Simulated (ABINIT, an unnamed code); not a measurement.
Two runs on Ca3BiN (Pm-3m).

```
Ca Bi N
1.0
     4.88840    0.00000    0.00000
     0.00000    4.88840    0.00000
     0.00000    0.00000    4.88840
Ca Bi N
3 1 1
Direct
  0.00000 0.50000 0.50000
  0.50000 0.00000 0.50000
  0.50000 0.50000 0.00000
  0.00000 0.00000 0.00000
  0.50000 0.50000 0.50000
```

The cell and positions come from the Crystallography Open Database and are kept as given unless a step says otherwise. Spin-orbit coupling is left out unless a run names it.

The first (ABINIT, G0W0 on LDA, norm-conserving files, 2×2×2 mesh, 102 bands, screening to 114.3 eV, Godby-Needs plasmon pole) moved the gap on the mesh from 0.34 eV to 1.17 eV.

**Question.** What gap does the second give (unnamed code, G0W0 on LDA, PAW, 2×2×2 mesh, 102 bands, screening to 114.29 eV, contour deformation)?

0.69 eV, that is −0.48 eV from the first. The starting gaps already differ by −0.11 eV, and the corrections by −0.37 eV.

In the G0W0 run levels were corrected at 1 k point alone, so a gap called «on the mesh» is the least over those, and an edge elsewhere would be missed.

The 2×2×2 mesh is coarse for this cell (its supercell is 10 Å along the shortest edge). The RPA ε∞ on it, from the LDA start, is 873.27; such meshes misread the long-range screening, most where the gap is narrow.

Measured cost of this study's runs, whether or not they are used above (LDA, Ca3BiN, 5 atoms), on shared hosts:

| program | run | k-mesh | cutoff | bands | empty bands | screening cutoff | frequencies | hardware | wall time |
| --- | --- | --- | --- | --- | --- | --- | --- | --- | --- |
| unnamed code | G0W0 | 2×2×2 | 420 eV | – | 77 | 114.3 eV | contour deformation | 4 threads of Arm Neoverse V1 | 2.7 s |

Each time is that of one step. Some steps read the files of earlier runs, which need not all be listed here.

[Paths, hosts, dates, memory and timing lines, banners, echoed tables and standing remarks are left out of the program output.]

[Logs are printed without paths, hosts, clocks, repeated set-up lines and the standing remarks that a program may print on its own settings, such as how far it seeks lower states.]

[Runs of the session that timed out or met a known fault of the program may be left out.]

[Hosts, paths, dates, database ids (printed as entryN), source tags and the programs' standing remarks are cut or masked in the printed files.]

[G0W0 gaps are taken among the corrected bands and points alone; a level outside them can change the order at an edge.]

[Where the unnamed code stands beside ABINIT at settings called matched, ABINIT's density can come from a denser mesh and the files from another edition; pairs whose starting gaps differed by over 0.03 eV were left out, so agreement reads better than it is.]
